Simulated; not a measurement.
# B_O in Al2O3 (R-3c), charge 0, part 2 of 2

One charge state (0) of a substitutional impurity in Al2O3 (R-3c), run in a cell of 80 host atoms with 1 O taken out and 1 B put in.

Plane-wave PAW DFT, PBEsol; relaxation and single points of a defect supercell.

So far: The structure; Relaxation, PBEsol.

## Step 3: Levels and charges at this geometry

Level of this step: plane-wave PAW DFT, PBEsol; single point of a neutral defect supercell on the structure relaxed with PBEsol; PAW set soft_1.

Defect states can disperse in a cell of this size, so the energy is taken again at a 2×2×2 shifted mesh, on the relaxed structure. This run also reports how far each state near the gap is spread, and the spin density at the nuclei.

The sampling is now a 2×2×2 shifted mesh.

Input file q0_M3.point/input.yaml:

```yaml
crystal:
  checkpoint: "../q0_M3.relax.run"
  host: checkpoint
basis:
  ecutwfc: 420
  xc_grid: 2
hamiltonian:
  xc: pbesol
  pseudopotentials: { kind: paw, paw: { folder: soft_1 }, xc_functional: pbe }
kpoints:
  mp_grid: { grid: [2, 2, 2], shift: [0.5, 0.5, 0.5] }
magnetization:
  spin_polarized: true
  initial_magnetization: 3
  spin_locking: { lock_magnetization: hard }
scf:
  occupations: { method: fermi_dirac, width: 0.01 }
  max_iter: 60
output:
  forces: true
  eigenvalues: true
  charged_corrections:
    epsilon: [3.29, 3.29, 3.26]
    static_epsilon: [9.66, 9.66, 11.75]
    defect_position: [0.625, 0.277916, 0.472084]
  eigenstates: { localisation: true }
  populations: true
  efg: {}
checkpoint:
  read: "../q0_M3.relax.run"
  write: "../q0_M3.point.run"
  compress: false
  write_wavefunctions: false
  write_every: 100000
```

Run with:

```bash
$ dft run input.yaml --threads 4 --pin off --max-ram 7536MiB --backend cpu --events-out ev --progress --plain --runs-dir out
```

Numbers of over 12 decimals in the logs are rounded to 6 here.

Log:

```text
[...]
crystal.checkpoint: the structure is that of <dir>, a `relax` run, at its step 5: its result, under pbesol at a charge of 0 e; 80 atoms read, 0 with a starting moment; crystal.structure_sha256 for this input is
[...]
Crystal: 80 atoms, lattice volume = 684.717 Å³
Basis set: ecut = 420 eV, 13355 PW (Γ), exchange–correlation on 144×144×144 points (8 copies of the dense FFT grid, shifted against one another)
Bands: 272, of which v1, the nominal top of the filled ones, is band 191 counted from 1 (190 counted from 0)
Symmetry: 1 space group operations
[...]
k-points: 4 of 8 (time reversal used)
[...]
Starting moments: Σ|m| = 3 μB on 80 of 80 sites; this step starts from the density that it was given
[...]
SCF iter   6: F=-43413.676906 eV  HF=-43413.676906 eV  |F-HF|=4.98e-9  |Δ(HF+E_count)|=   2.19e-8  Δρ=7.84e-7 (↑7.84e-7 ↓7.32e-7)  dr2=1.09e-8  dr2_m=8.86e-10  M=3.000 μB ∫|m|=3.049 μB  ethr=2.62e-11  ⟨swp⟩=11.6  Hψ=8618  notcnv=0
SCF 1 converged in 6 iterations: F = -43413.676906 eV  dr2 = 1.09e-8
[...]
SCF converged after 6 iterations
Stability checked in part: among states of this total moment the steps that led to this state did not find it unstable. No probe was made; neither looks for a lower state of another moment (fixed_total_moment; see scf.lower_state_search)
Magnetization: 3.0000 μB (192.0000 up, 189.0000 down)
Absolute magnetization: 3.0529 μB (∫|ρ↑−ρ↓|, with the PAW one-centre terms)
[...]
Per-site moments (μB) at R_I (Å): [(0.000131817, 0.761058), (0.036836, 0.762800), (0.000132087, 0.766375), [... 77 left out ...]
Free energy (F): -43413.676906 eV
[...]
Internal energy: -43413.676906 eV  (E = F + TS)
E sigma→0 (E₀):  -43413.676906 eV
Fermi energy:    10.740358 (↑ 12.287099, ↓ 9.359491) eV
[...]
--- Forces (eV/Å), atoms counted from 1 ---
  atom   1  Al     0.00104438    -0.00543536     0.00778011
  atom   2  Al    -0.01820789     0.00190891    -0.00361726
  [... 13 atoms left out ...]
  atom  16  O     -0.00320132    -0.00104958    -0.00405392
  [... 1 atom left out ...]
  atom  18  O     -0.00273894     0.00427562     0.00005046
  [... 22 atoms left out ...]
  atom  41  Al     0.00833070     0.01432061     0.00428595
  [... 3 atoms left out ...]
  atom  45  O     -0.00186081     0.00555459    -0.00038740
  [... 3 atoms left out ...]
  atom  49  B     -0.00620893     0.01507596    -0.00073224
  [... 3 atoms left out ...]
  atom  53  Al    -0.00089435    -0.00954618     0.00777163
  atom  54  Al     0.00196423    -0.00188013    -0.00953791
  [... 3 atoms left out ...]
  atom  58  O     -0.00765292     0.01186499    -0.00342146
  [... 21 atoms left out ...]
  atom  80  O      0.00300065     0.00722807     0.00419610
  max |Σ_I F_I| component: 2.80e-6 eV/Å
--- PAW observables at the nuclei: V_zz in 10²¹ V/m², potentials from the cell's mean, atoms counted from 1 ---
  [... 2 lines on atoms farther from the defect left out ...]
  atom   2  Al V_zz =    -2.245218   η = 0.3997   by run symmetry: allowed
            electrostatic potential = -1232.108596 V   contact ρ = 10083.232360 e/Å³   contact ρ_s (e/Å³): all electrons +1.535590, valence +1.553207
  [... 26 lines on atoms farther from the defect left out ...]
  atom  16  O  V_zz =    -3.491639   η = 0.6481   by run symmetry: allowed
[...]
atom  18  O  V_zz =    -3.572281   η = 0.1924   by run symmetry: allowed
[...]
atom  41  Al V_zz =    -2.245129   η = 0.4058   by run symmetry: allowed
[...]
atom  45  O  V_zz =    -3.356621   η = 0.5495   by run symmetry: allowed
[...]
atom  49  B  V_zz =    +0.228561   η = 0.9386   by run symmetry: allowed
[...]
atom  53  Al V_zz =    -2.137783   η = 0.3305   by run symmetry: allowed
[...]
atom  54  Al V_zz =    -2.141582   η = 0.3276   by run symmetry: allowed
[...]
atom  58  O  V_zz =    -3.575568   η = 0.1929   by run symmetry: allowed
[...]
atom  80  O  V_zz =    -3.492498   η = 0.6491   by run symmetry: allowed
[...]
--- Band table (eV; the first three rows and the last of 8) ---
[...]
[... further k-points left out ...]
--- Löwdin populations: 80 sites ---
  site symbol       q [e]    m [muB]
     0     Al      1.7411    -0.0003
     1     Al      1.8313     0.0819
  [... 13 atoms left out ...]
    15      O      6.7597     0.0635
  [... 1 atom left out ...]
    17      O      6.7598     0.0620
  [... 22 atoms left out ...]
    40     Al      1.8312     0.0820
  [... 3 atoms left out ...]
    44      O      6.7644     0.0375
  [... 3 atoms left out ...]
    48      B      3.6713     2.0208
  [... 3 atoms left out ...]
    52     Al      1.7978     0.0671
    53     Al      1.7978     0.0671
  [... 3 atoms left out ...]
    57      O      6.7599     0.0621
  [... 21 atoms left out ...]
    79      O      6.7598     0.0634
  spilling = 0.007913 (of n_electrons = 381.000000)
```

Wall time 2.2 min (4 threads of Arm Neoverse V1, shared host); peak memory 3.9 GiB.

Under PBEsol at a 2×2×2 shifted mesh the largest force component on this structure is 0.02 eV/Å.

From eigenstates.tsv, first k-point; energies on the run's zero. The participation number counts the atoms that a state is spread over, of 80; bands count from 0.

```tsv
spin	band	energy (eV)	occupation	participation	largest share on	share
down	183	7.234	1.00	32.5	O36	0.08
down	184	7.247	1.00	41.7	O27	0.04
down	185	7.270	1.00	41.0	O16	0.06
down	186	7.391	1.00	46.6	O39	0.04
down	187	7.423	1.00	48.8	O16	0.04
down	188	7.715	1.00	10.1	B49	0.28
down	189	10.940	0.00	4.2	B49	0.46
down	190	11.557	0.00	4.0	B49	0.48
down	191	12.385	0.00	3.5	B49	0.52
down	192	14.038	0.00	78.2	O39	0.02
down	193	15.459	0.00	77.5	O19	0.02
up	186	7.271	1.00	40.5	O58	0.05
up	187	7.381	1.00	44.4	O39	0.04
up	188	7.402	1.00	49.3	O16	0.03
up	189	9.301	1.00	4.4	B49	0.45
up	190	9.870	1.00	4.0	B49	0.48
up	191	10.571	1.00	3.0	B49	0.56
up	192	13.998	0.00	78.2	O39	0.02
up	193	15.424	0.00	77.6	O19	0.02
up	194	16.394	0.00	76.0	Al11	0.02
up	195	16.422	0.00	74.1	Al62	0.03
up	196	16.499	0.00	61.4	Al54	0.04
```

Under PBEsol at the first k-point of a 2×2×2 shifted mesh, the highest filled state is spin up, spread over 3 of 80 atoms, and the lowest empty one, 0.37 eV above it, is spin down, spread over 4 of 80 atoms.

Löwdin populations of the atoms near the centre, and their excess over far atoms of the same element, which can also hold differences between inequivalent host sites (the log counts sites from 0):

```tsv
atom	distance from the centre (Å)	electrons	excess
B49	0.08	3.671	-
Al53	2.05	1.798	0.053
Al54	2.05	1.798	0.053
Al41	2.05	1.831	0.087
Al2	2.05	1.831	0.087
O80	2.56	6.760	-0.014
O16	2.56	6.760	-0.014
O18	2.69	6.760	-0.014
```

The largest moments in the atoms' spheres: B49 0.98, O16 0.06, O80 0.06, O58 0.05, O18 0.05, O65 0.04 μB.

Isotropic hyperfine couplings from the contact spin densities (Fermi contact term with core polarisation, no dipolar part), the largest:

```tsv
atom	isotope	distance from the centre (Å)	contact spin density (e/Å³)	A (MHz)
Al41	27Al	2.05	1.54	88.5
Al2	27Al	2.05	1.54	88.4
Al54	27Al	2.05	1.27	73.3
Al53	27Al	2.05	1.27	73.3
O16	17O	2.56	0.482	-14.4
O80	17O	2.56	0.482	-14.4
O57	17O	2.76	0.436	-13.1
O45	17O	2.75	0.435	-13.0
O58	17O	2.69	0.431	-12.9
O18	17O	2.69	0.431	-12.9
```

## Step 4: What came out

| Quantity | Value |
| --- | --- |
| charge | 0 |
| total moment | 3.00 μB, locked in the input |
| energy over the lowest state of this charge, uncorrected | 0.46 eV |
| energy gained in the first finished relaxation of this state as set up | 3.16 eV, from the randomly displaced start |
| largest displacement from the ideal sites | 0.19 Å |
| neighbours of B49 | Al 2.01, Al 2.01, Al 2.10, Al 2.10, O 2.63, O 2.63 Å |
| move of B49 off its site | 0.08 Å |
| highest filled state at the first k-point | spin up, spread over 3 of 80 atoms |
| lowest empty state at the first k-point | 0.37 eV above it, spin down, spread over 4 of 80 atoms |
| largest contact hyperfine coupling | 89 MHz (27Al, Al41) |

What this shows: At charge 0 the cell relaxes by 3.16 eV from its start (a figure that depends in part on that start) in its first finished relaxation; after the last one (PBEsol) atoms stand up to 0.19 Å from the ideal sites; at the first k-point the highest filled state is spread over 3 of 80 atoms and the lowest empty one lies 0.37 eV above it. place-levels (PBEsol) holds charge 0 at 1 μB (lowest) and 3 μB (0.46 eV over the lowest), and puts (+1/0) at 3.88 eV (no change of the lowest state) and (0/−1) at 3.80 eV (no change of the lowest state) above the valence top, with a gap of 6.04 eV. Another run of this charge, with another spin or start, lies 0.46 eV lower under PBEsol at a 2×2×2 shifted mesh, so this is not the ground state. The energy fell by 3.158 eV from the randomly displaced start; against the sites as typed, Al41 ends farthest off, by 0.19 Å. What this leaves open: PBEsol makes the gap too small and tends to spread out bound carriers.

[Logs are printed without paths, hosts, clocks, repeated set-up lines and the standing remarks that a program may print on its own settings, such as how far it seeks lower states.]

[Hosts, paths, dates, database ids (printed as entryN), source tags and the programs' standing remarks are cut or masked in the printed files.]

[A defect's name tells the site on which it was built; relaxed atoms can leave that site.]

[For some hosts the program warned that the k-mesh of the response run may be too coarse for force constants and the static dielectric constant; such warnings are not shown here.]
